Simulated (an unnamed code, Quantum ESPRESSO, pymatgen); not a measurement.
## KRu4O8: a ladder of relaxations against experiment

A determination of KRu4O8 (doi:10.1016/0022-5088(85)90063-3, 1985; from the Crystallography Open Database) has the symmetry I4/m by its coordinates and, in the standard setting, a = 9.8660 Å, c = 3.1310 Å; the temperature isn't stated. Of 1 other database entry left by a screen for date, conditions and known doubts (one for each paper, copies merged, outliers from papers on other subjects dropped), 1 agrees within 0.3 % on the edges; its volume differs by +0.3 %. The calculations give a static lattice, without the thermal and zero-point expansion that the measured cell holds, so a cell somewhat smaller than measured can be the better one. How near does each level of theory come, and at what cost?

Method: plane-wave DFT, scalar-relativistic, without spin-orbit coupling; levels PBEsol, LDA, PBEsol-D4 and PBEsol-D3(BJ), program as each step says, in the unnamed code.

### 1. Starting point

Symmetry: I4/m, No. 87, tetragonal system. The conventional cell has a = 9.866 Å, b = 9.866 Å, c = 3.131 Å, α = 90.00°, β = 90.00°, γ = 90.00°. Nearest to K lie 12 O at 2.91 to 3.40 Å and 2 K at 3.13 Å. Nearest to Ru lie 6 O at 1.93 to 2.05 Å. Nearest to O lie 3 Ru at 2.01 to 2.05 Å and 2 K at 2.91 Å. O has 5 Ru at 1.93 to 3.41 Å and 1 K at 3.40 Å nearest. Farther neighbours and most contacts between anions are not listed.

### 2. PBEsol, the base run

The work starts with PBEsol at the base settings of this series. The cutoff is 420 eV.

input.yaml reads:

```yaml
crystal:
  lattice:
    - [-4.933, 4.933, 1.5655]
    - [4.933, -4.933, 1.5655]
    - [4.933, 4.933, -1.5655]
  atoms:
    - { symbol: K, position: [0.5, 0.5, 0.0] }
    - { symbol: Ru, position: [0.16757, 0.35023, 0.5178] }
    - { symbol: Ru, position: [0.35023, 0.83243, 0.18266] }
    - { symbol: Ru, position: [0.83243, 0.64977, 0.4822] }
    - { symbol: Ru, position: [0.64977, 0.16757, 0.81734] }
    - { symbol: O, position: [0.19834, 0.14907, 0.34741] }
    - { symbol: O, position: [0.14907, 0.80166, 0.95073] }
    - { symbol: O, position: [0.80166, 0.85093, 0.65259] }
    - { symbol: O, position: [0.85093, 0.19834, 0.04927] }
    - { symbol: O, position: [0.15802, 0.54518, 0.7032] }
    - { symbol: O, position: [0.54518, 0.84198, 0.38716] }
    - { symbol: O, position: [0.84198, 0.45482, 0.2968] }
    - { symbol: O, position: [0.45482, 0.15802, 0.61284] }
kpoints:
  mp_grid: { grid: [9, 9, 9] }
scf:
  occupations: { method: fermi_dirac, width: 0.05 }
hamiltonian:
  xc: pbesol
  pseudopotentials: { kind: paw }
relax:
  f_tol: 0.01
  max_steps: 60
  cell: { stress_tol: 0.02 }
output:
  forces: true
  stress: true
```

Command:

```
$ dft run input.yaml --threads 4 --pin off --max-ram 8192MiB --backend cpu --events-out ev --progress --plain --runs-dir out
```

Numbers of over 12 decimals in the logs are rounded to 6 here.

Log:

```text
basis.fft_grid_basis auto: the FFT boxes are laid along the combinations [[1, 1, 0], [0, 1, 0], [0, 0, 1]] of the cell's own vectors, 3.131, 7.150 and 7.150 Å long. The dense box has 24×48×48 points. Along the cell's own vectors, as sized, it would have 48×48×48, 2.00 times as many. Of the 8 symmetry operations that the crystal satisfies within crystal.symmetry.tolerance (time reversal apart; of a slab, those that ke [...]
Engine: dft, aarch64-unknown-linux-gnu
Pseudopotentials: kind: paw
Pseudopotential: K, paw, valence charge 9, recommended cutoff 420 eV (normal), K.paw
Pseudopotential: Ru, paw, valence charge 16, recommended cutoff 420 eV (normal), Ru.paw
Pseudopotential: O, paw, valence charge 6, recommended cutoff 420 eV (normal), O.paw
Functional definition: PBEsol
  exchange = pbesol_x
  correlation = pbesol_c
Crystal: 13 atoms, lattice volume = 152.383 Å³
Basis set: ecut = 420 eV, 2953 PW (Γ), FFT grids on a1+a2, a2, a3, exchange–correlation on 48×96×96 points (8 copies of the dense FFT grid, shifted against one another)
Bands: 74, of which v1, the nominal top of the filled ones, is band 61 counted from 1 (60 counted from 0)
Symmetry: 8 space group operations
Space group: I4/m (ITA 87), of the structure as read, at distance tolerance 5.3e-5 Å
k-points: 105 of 729
Non-local potential: K, projectors of the file, l = 0: 3, l = 1: 2, l = 2: 2
Non-local potential: Ru, projectors of the file, l = 0: 3, l = 1: 2, l = 2: 2, l = 3: 1
Non-local potential: O, projectors of the file, l = 0: 2, l = 1: 2, l = 2: 1
PAW form: soft (Blöchl's): semilocal exchange-correlation on the pseudo side does not see the compensation charge
PAW frozen core: K, regenerated for the run's functional, and the local potential with it (the file was generated under x = pbe(κ = 0.804, μ = 0.219515), c = pbe(β = 0.066725))
PAW frozen core: Ru, regenerated for the run's functional, and the local potential with it (the file was generated under x = pbe(κ = 0.804, μ = 0.219515), c = pbe(β = 0.066725))
PAW frozen core: O, regenerated for the run's functional, and the local potential with it (the file was generated under x = pbe(κ = 0.804, μ = 0.219515), c = pbe(β = 0.066725))
PAW one-centre angular grid: K, 110 points (default); XC on 64 Gauss nodes
PAW one-centre angular grid: Ru, 590 points (default); XC on 64 Gauss nodes
PAW one-centre angular grid: O, 110 points (default); XC on 64 Gauss nodes
Initial density: superposition of atomic densities (neutral atoms: chi_scale 0, normalization atom), corrected by the library's trained network
Initial wavefunctions: pseudopotential atomic-orbital guess
Functional: x = pbesol(κ = 0.804, μ = 0.123457), c = pbesol(β = 0.046)
SCF iter   1: F=—  HF=-29263.292705 eV  |F-HF|=—  |Δ(HF+E_count)|=         —  Δρ=2.32e-2  dr2=5.83e-1  ethr=1.77e-3  ⟨swp⟩=5.7  Hψ=27785  notcnv=0  defer=140
preconditioner: auto → LDOS  [metal: Δε(μ)=0.011 eV  Ē_g=10.482 eV  σ=0.050 eV  W_gap=0.05  n_scr=48 (ndim 8)  ℏωp=28.1 eV  f_vac=0.065  D(μ)=3.12/eV (n_scr^D=12)  β→1.0]
SCF iter   2: F=—  HF=-29263.257747 eV  |F-HF|=—  |Δ(HF+E_count)|=   3.50e-2  Δρ=1.98e-2  dr2=4.44e-1  ethr=4.82e-4  ⟨swp⟩=2.0  Hψ=14829  notcnv=0  defer=189
SCF iter   3: F=—  HF=-29263.160898 eV  |F-HF|=—  |Δ(HF+E_count)|=   9.68e-2  Δρ=1.73e-3  dr2=3.25e-3  ethr=3.67e-4  ⟨swp⟩=2.0  Hψ=13370  notcnv=0  defer=189
SCF iter   4: F=—  HF=-29263.160354 eV  |F-HF|=—  |Δ(HF+E_count)|=   5.45e-4  Δρ=3.86e-4  dr2=2.04e-4  ethr=2.68e-6  ⟨swp⟩=2.0  Hψ=13633  notcnv=0  defer=189
SCF iter   5: F=—  HF=-29263.160322 eV  |F-HF|=—  |Δ(HF+E_count)|=   3.19e-5  Δρ=7.28e-5  dr2=3.53e-6  ethr=1.69e-7  ⟨swp⟩=2.1  Hψ=10887  notcnv=0  defer=189
SCF iter   6: F=—  HF=-29263.160521 eV  |F-HF|=—  |Δ(HF+E_count)|=   1.99e-4  Δρ=1.82e-5  dr2=4.64e-7  ethr=2.91e-9  ⟨swp⟩=2.0  Hψ=12273  notcnv=0  defer=189
SCF iter   7: F=-29263.160521 eV  HF=-29263.160521 eV  |F-HF|=4.74e-9  |Δ(HF+E_count)|=   7.80e-8  Δρ=4.00e-6  dr2=1.10e-8  ethr=8.26e-11  ⟨swp⟩=4.0  Hψ=27375  notcnv=0
SCF 1 converged in 7 iterations: F = -29263.160521 eV  dr2 = 1.10e-8
  greatest PAW one-centre occupation: 0.998 electrons in one spin orbital (limit 2), on the Ru atom at site 4 (counted from 0), in its partial waves of l = 0
relax step   1: F+E_penalty+E_count = -29263.16052060 eV  Δ(F+E_penalty+E_count) = +0.000e0 eV  max|allowed force component| = 2.499e-1 eV/Å  Δτ_max = 0.0000 Å  P = -3.561 GPa  Ω = 152.383 Å³  (7 SCF iters, dr2 threshold 1.00e-7 eV, accepted)
[... from here on, the SCF cycles and remarks between the steps are left out ...]
relax step   2: F+E_penalty+E_count = -29263.21956837 eV  Δ(F+E_penalty+E_count) = -5.905e-2 eV  max|allowed force component| = 7.655e-2 eV/Å  Δτ_max = 0.0209 Å  P = -0.535 GPa  Ω = 149.762 Å³  energy of the carried Pulay correction = +1.144e-2 eV  (5 SCF iters, dr2 threshold 1.30e-6 eV, accepted)
relax step   3: F+E_penalty+E_count = -29263.22327005 eV  Δ(F+E_penalty+E_count) = -3.702e-3 eV  max|allowed force component| = 3.482e-2 eV/Å  Δτ_max = 0.0026 Å  P = +0.107 GPa  Ω = 149.523 Å³  energy of the carried Pulay correction = +1.248e-2 eV  (4 SCF iters, dr2 threshold 1.30e-6 eV, accepted)
relax step   4: F+E_penalty+E_count = -29263.22305423 eV  Δ(F+E_penalty+E_count) = +2.158e-4 eV  max|allowed force component| = 1.736e-2 eV/Å  Δτ_max = 0.0023 Å  P = +0.043 GPa  Ω = 149.664 Å³  energy of the carried Pulay correction = +1.187e-2 eV  (5 SCF iters, dr2 threshold 7.58e-8 eV, accepted)
relax step   5: F+E_penalty+E_count = -29263.22277406 eV  Δ(F+E_penalty+E_count) = +2.802e-4 eV  max|allowed force component| = 8.365e-3 eV/Å  Δτ_max = 0.0022 Å  P = +0.004 GPa  Ω = 149.743 Å³  energy of the carried Pulay correction = +1.152e-2 eV  (5 SCF iters, dr2 threshold 1.88e-8 eV, accepted)
relax step   6: F+E_penalty+E_count = -29263.21244212 eV  Δ(F+E_penalty+E_count) = +1.033e-2 eV  max|allowed force component| = 7.982e-3 eV/Å  Δτ_max = 0.0000 Å  P = -0.113 GPa  Ω = 149.743 Å³  stress off target by 1.33e-1 GPa  SCF on the basis re-selected at this cell (its energy is not comparable with the rows above)  (6 SCF iters)
relax step   7: F+E_penalty+E_count = -29263.21317506 eV  Δ(F+E_penalty+E_count) = -7.329e-4 eV  max|allowed force component| = 1.081e-2 eV/Å  Δτ_max = 0.0012 Å  P = +0.025 GPa  Ω = 149.588 Å³  energy of the carried Pulay correction = +6.826e-4 eV  (5 SCF iters, dr2 threshold 4.45e-8 eV, accepted)
relax step   8: F+E_penalty+E_count = -29263.21325376 eV  Δ(F+E_penalty+E_count) = -7.870e-5 eV  max|allowed force component| = 3.008e-3 eV/Å  Δτ_max = 0.0010 Å  P = +0.012 GPa  Ω = 149.575 Å³  energy of the carried Pulay correction = +7.417e-4 eV  (5 SCF iters, dr2 threshold 7.30e-9 eV, accepted)
relax step   9: F+E_penalty+E_count = -29263.21257735 eV  Δ(F+E_penalty+E_count) = +6.764e-4 eV  max|allowed force component| = 2.994e-3 eV/Å  Δτ_max = 0.0000 Å  P = +0.007 GPa  Ω = 149.575 Å³  stress off target by 8.66e-3 GPa  SCF on the basis re-selected at this cell (its energy is not comparable with the rows above)  (5 SCF iters)
basis re-selected at this cell: Δ(F+E_penalty+E_count) = +6.764e-4 eV, ΔP = -0.004 GPa vs the last step (what re-selecting the basis moved, of the pressure what is left beyond the Pulay correction that the steps carried, after the strain that the cell walked since its last selection, with what the two solves' SCF thresholds leave and, on support functions, any second-order correction that the steps lacked; it is no m [...]
SCF converged after 5 iterations
Free energy (F): -29263.212577 eV
Harris-Foulkes:  -29263.212577 eV  (|F-HF|=7.28e-12)
Internal energy: -29263.178932 eV  (E = F + TS)
E sigma→0 (E₀):  -29263.195755 eV
Entropy (-TS):   -0.033645 eV (-2.588 meV/atom)
Fermi energy:    12.202223 eV
--- Per-component energies (eV) ---
  E_band       = -869.483455
  E_kinetic    = 3693.983079
  E_local      = -11972.264561  (includes V_loc(G=0)·N_el)
  E_nonlocal   = 1785.570592
  E_hartree    = 4338.708178
  E_xc         = -1464.735111
  E_vxc        = -1854.061433  (∫ρ·V_xc dr)
  E_paw        = -15576.058364  (= ΣΔE_a)
  E_vpaw       = -1200.146233  (= ΣTr[D̂ρ^β])
  E_aug_tail   = 0.018687  (compensation charges beyond the density's cutoff)
  E_ewald      = -10069.804804
  E_core_change = 1.403372  (= ΣΔE_core)
  E_smearing   = -0.033645  (= −TS)
  E_closure    = -0.000000  (closes the sum)
  Σ components = -29263.212577   (vs F -29263.212577, Δ=0.00e0)
--- Forces (eV/Å), atoms counted from 1 ---
  atom   1  K     -0.00000000    -0.00000000     0.00000000
  atom   2  Ru     0.00152409     0.00293266     0.00000000
  atom   3  Ru    -0.00293266     0.00152409     0.00000000
  atom   4  Ru    -0.00152409    -0.00293266     0.00000000
  atom   5  Ru     0.00293266    -0.00152409     0.00000000
  atom   6  O     -0.00168528    -0.00052502     0.00000000
  atom   7  O      0.00052502    -0.00168528     0.00000000
  atom   8  O      0.00168528     0.00052502     0.00000000
  atom   9  O     -0.00052502     0.00168528     0.00000000
  atom  10  O     -0.00299416    -0.00194547     0.00000000
  atom  11  O      0.00194547    -0.00299416     0.00000000
  atom  12  O      0.00299416     0.00194547    -0.00000000
  atom  13  O     -0.00194547     0.00299416     0.00000000
  max |Σ_I F_I| component: 6.18e-18 eV/Å
--- Stress (GPa, compression-positive) ---
        0.008660      -0.000000       0.000000
        0.000000       0.008660      -0.000000
        0.000000       0.000000       0.004019
  P = ⅓ Tr σ = 0.0071 GPa (0.071 kbar)
--- Relaxed structure (7 steps of the walk, 7 accepted, 2 SCFs on fresh bases) ---
  F+E_penalty+E_count = -29263.21257735 eV   max|allowed force component| = 2.994e-3 eV/Å   (the final SCF, on the basis selected at the relaxed cell)
  cell:  # Å, volume = 149.5751 Å³
    - [-4.882458, 4.882458, 1.568637]
    - [4.882458, -4.882458, 1.568637]
    - [4.882458, 4.882458, -1.568637]
  atoms:
    - { symbol: K, position: [0.5, 0.5, 0] }
    - { symbol: Ru, position: [0.167863, 0.351509, 0.519372] }
    - { symbol: Ru, position: [0.351509, 0.832137, 0.183646] }
    - { symbol: Ru, position: [0.832137, 0.648491, 0.480628] }
    - { symbol: Ru, position: [0.648491, 0.167863, 0.816354] }
    - { symbol: O, position: [0.199175, 0.147992, 0.347167] }
    - { symbol: O, position: [0.147992, 0.800825, 0.948817] }
    - { symbol: O, position: [0.800825, 0.852008, 0.652833] }
    - { symbol: O, position: [0.852008, 0.199175, 0.051183] }
    - { symbol: O, position: [0.156834, 0.547318, 0.704152] }
    - { symbol: O, position: [0.547318, 0.843166, 0.390483] }
    - { symbol: O, position: [0.843166, 0.452682, 0.295848] }
    - { symbol: O, position: [0.452682, 0.156834, 0.609517] }
```

It took 94 s on 4 threads of Arm Neoverse V2, shared host; peak memory 1.1 GiB; 6.2 min of CPU time.

The PAW files were generated with PBE; the program regenerates their frozen core and local potential for this functional.

Relaxation path:

| step | energy less that of the first step (eV) | largest force component (eV/Å) | pressure (GPa) | volume (Å³) |
| --- | --- | --- | --- | --- |
| 1 | 0.0000 | 0.2499 | -3.56 | 152.38 |
| 2 | -0.0590 | 0.0766 | -0.53 | 149.76 |
| 3 | -0.0627 | 0.0348 | 0.11 | 149.52 |
| 4 | -0.0625 | 0.0174 | 0.04 | 149.66 |
| 5 | -0.0623 | 0.0084 | 0.00 | 149.74 |
| 6* | -0.0519 | 0.0080 | -0.11 | 149.74 |
| 7 | -0.0527 | 0.0108 | 0.03 | 149.59 |
| 8 | -0.0527 | 0.0030 | 0.01 | 149.58 |
| 9* | -0.0521 | 0.0030 | 0.01 | 149.58 |

Relaxation steps marked * repeat the geometry before them on a plane-wave basis chosen anew for their cell, so energy and pressure can jump there.

The run keeps the 8 symmetry operations that it works with, so distortions that break them were not tested.

| conventional cell, symmetrised | before | after | change |
| --- | --- | --- | --- |
| a (Å) | 9.866 | 9.765 | -1.0 % |
| b (Å) | 9.866 | 9.765 | -1.0 % |
| c (Å) | 3.131 | 3.137 | +0.2 % |
| volume (Å³/atom) | 11.72 | 11.51 | -1.8 % |

The atoms that moved most (Å, as changes of fractional coordinates times the final cell):

| atom | dx | dy | dz | length |
| --- | --- | --- | --- | --- |
| O10 | 0.021 | -0.012 | 0.000 | 0.024 |
| O12 | -0.021 | 0.012 | 0.000 | 0.024 |
| O11 | 0.012 | 0.021 | 0.000 | 0.024 |
| O13 | -0.012 | -0.021 | 0.000 | 0.024 |
| O9 | 0.008 | 0.011 | 0.000 | 0.013 |
| O8 | 0.011 | -0.008 | 0.000 | 0.013 |
| O6 | -0.011 | 0.008 | 0.000 | 0.013 |
| O7 | -0.008 | -0.011 | 0.000 | 0.013 |

Final coordinates:

```xyz
13
Lattice="-4.8825 4.8825 1.5686 4.8825 -4.8825 1.5686 4.8825 4.8825 -1.5686" Properties=species:S:1:pos:R:3 pbc="T T T"
K     0.0000    0.0000    1.5686
Ru    3.4325    1.6392    0.0000
Ru    3.2433   -1.4500    1.5686
Ru    1.4500    3.2433    1.5686
Ru    1.6392    6.3325    0.0000
O     1.4451    1.9449    0.0000
O     7.8200    1.4451    0.0000
O     3.4373    2.9375    1.5686
O    -2.9375    3.4373    1.5686
O     5.3445    1.5315    0.0000
O     3.3510    0.4621    1.5686
O    -0.4621    3.3510    1.5686
O     1.5315    4.4204    0.0000
```

Conventional cell: a = 9.7649 Å (-1.02 %), c = 3.1373 Å (+0.20 %); volume 11.506 Å³ an atom.

PBEsol: volume error -1.8 %.

### 3. LDA

LDA binds too strongly as a rule, so it should give a small cell.

Edit input.yaml of step 2 so:

```diff
@@ -24,3 +24,3 @@
 hamiltonian:
-  xc: pbesol
+  xc: lda
   pseudopotentials: { kind: paw }
```

Log:

```text
[...]
Crystal: 13 atoms, lattice volume = 152.383 Å³
Basis set: ecut = 420 eV, 2953 PW (Γ), FFT grids on a1+a2, a2, a3
Bands: 74, of which v1, the nominal top of the filled ones, is band 61 counted from 1 (60 counted from 0)
Symmetry: 8 space group operations
[...]
k-points: 105 of 729
[...]
- { symbol: O, position: [0.197052, 0.145018, 0.342070] }
    - { symbol: O, position: [0.145018, 0.802948, 0.947967] }
    - { symbol: O, position: [0.802948, 0.854982, 0.657930] }
    - { symbol: O, position: [0.854982, 0.197052, 0.052033] }
    - { symbol: O, position: [0.157560, 0.548241, 0.705801] }
    - { symbol: O, position: [0.548241, 0.842440, 0.390681] }
    - { symbol: O, position: [0.842440, 0.451759, 0.294199] }
    - { symbol: O, position: [0.451759, 0.157560, 0.609319] }
[key lines of the parts left out:]
SCF converged after 5 iterations
Free energy (F): -28966.496251 eV
Fermi energy:    12.627724 eV
P = ⅓ Tr σ = -0.0018 GPa (-0.018 kbar)
```

Wall time 2.5 min (4 threads); peak memory 1.1 GiB; 9.7 min of CPU time.

Conventional cell: a = 9.6158 Å (-2.54 %), c = 3.1168 Å (-0.45 %); volume 11.084 Å³ an atom.

LDA: volume error -5.4 %, against -1.8 % for PBEsol; the edges move by 1.53 % at most.

### 4. PBEsol-D4

Semilocal functionals miss long-range dispersion, so an attractive term is added, which should shrink the cell. D4 scales its coefficients with the atomic charges, which D3 doesn't.

Edit input.yaml of step 3 so:

```diff
@@ -24,4 +24,5 @@
 hamiltonian:
-  xc: lda
+  xc: pbesol
   pseudopotentials: { kind: paw }
+  dispersion: d4
 relax:
```

Log:

```text
[...]
Crystal: 13 atoms, lattice volume = 152.383 Å³
Basis set: ecut = 420 eV, 2953 PW (Γ), FFT grids on a1+a2, a2, a3, exchange–correlation on 48×96×96 points (8 copies of the dense FFT grid, shifted against one another)
Bands: 74, of which v1, the nominal top of the filled ones, is band 61 counted from 1 (60 counted from 0)
Symmetry: 8 space group operations
[...]
- { symbol: O, position: [0.196861, 0.144835, 0.341696] }
    - { symbol: O, position: [0.144835, 0.803139, 0.947975] }
    - { symbol: O, position: [0.803139, 0.855165, 0.658304] }
    - { symbol: O, position: [0.855165, 0.196861, 0.052025] }
    - { symbol: O, position: [0.157807, 0.547757, 0.705565] }
    - { symbol: O, position: [0.547757, 0.842193, 0.389950] }
    - { symbol: O, position: [0.842193, 0.452243, 0.294435] }
    - { symbol: O, position: [0.452243, 0.157807, 0.610050] }
[key lines of the parts left out:]
SCF converged after 5 iterations
Free energy (F): -29264.887069 eV
Fermi energy:    12.504613 eV
P = ⅓ Tr σ = -0.0024 GPa (-0.024 kbar)
```

It took 2.5 min on 4 threads; peak memory 1.1 GiB; 9.9 min of CPU time.

Conventional cell: a = 9.6793 Å (-1.89 %), c = 3.1307 Å (-0.01 %); volume 11.281 Å³ an atom.

PBEsol-D4: volume error -3.8 %, against -1.8 % for PBEsol; the edges move by 0.88 % at most.

### 5. PBEsol-D3(BJ)

Semilocal functionals miss long-range dispersion, so an attractive term is added, which should shrink the cell.

Edit input.yaml of step 4 so:

```diff
@@ -26,3 +26,3 @@
   pseudopotentials: { kind: paw }
-  dispersion: d4
+  dispersion: d3bj
 relax:
```

Log:

```text
[...]
Crystal: 13 atoms, lattice volume = 152.383 Å³
Basis set: ecut = 420 eV, 2953 PW (Γ), FFT grids on a1+a2, a2, a3, exchange–correlation on 48×96×96 points (8 copies of the dense FFT grid, shifted against one another)
Bands: 74, of which v1, the nominal top of the filled ones, is band 61 counted from 1 (60 counted from 0)
Symmetry: 8 space group operations
[...]
- { symbol: O, position: [0.184236, 0.130979, 0.315216] }
    - { symbol: O, position: [0.130979, 0.815764, 0.946743] }
    - { symbol: O, position: [0.815764, 0.869021, 0.684784] }
    - { symbol: O, position: [0.869021, 0.184236, 0.053257] }
    - { symbol: O, position: [0.162827, 0.548225, 0.711052] }
    - { symbol: O, position: [0.548225, 0.837173, 0.385398] }
    - { symbol: O, position: [0.837173, 0.451775, 0.288948] }
    - { symbol: O, position: [0.451775, 0.162827, 0.614602] }
[key lines of the parts left out:]
SCF converged after 7 iterations
Free energy (F): -29265.934634 eV
Fermi energy:    13.665663 eV
P = ⅓ Tr σ = -0.0155 GPa (-0.155 kbar)
```

Wall time 3.1 min (4 threads); peak memory 1.1 GiB; 12 min of CPU time.

Conventional cell: a = 9.4358 Å (-4.36 %), c = 3.0865 Å (-1.42 %); volume 10.570 Å³ an atom.

PBEsol-D3(BJ): volume error -9.8 %, against -1.8 % for PBEsol; the edges move by 3.37 % at most.

(Continued in part 2 of 2.)

[Logs are printed without paths, hosts, clocks, repeated set-up lines and the standing remarks that a program may print on its own settings, such as how far it seeks lower states.]

[Hosts, paths, dates, database ids (printed as entryN), source tags and the programs' standing remarks are cut or masked in the printed files.]

[Quantum ESPRESSO's closing line is left out.]

[This study's Quantum ESPRESSO runs used version 7.5.]
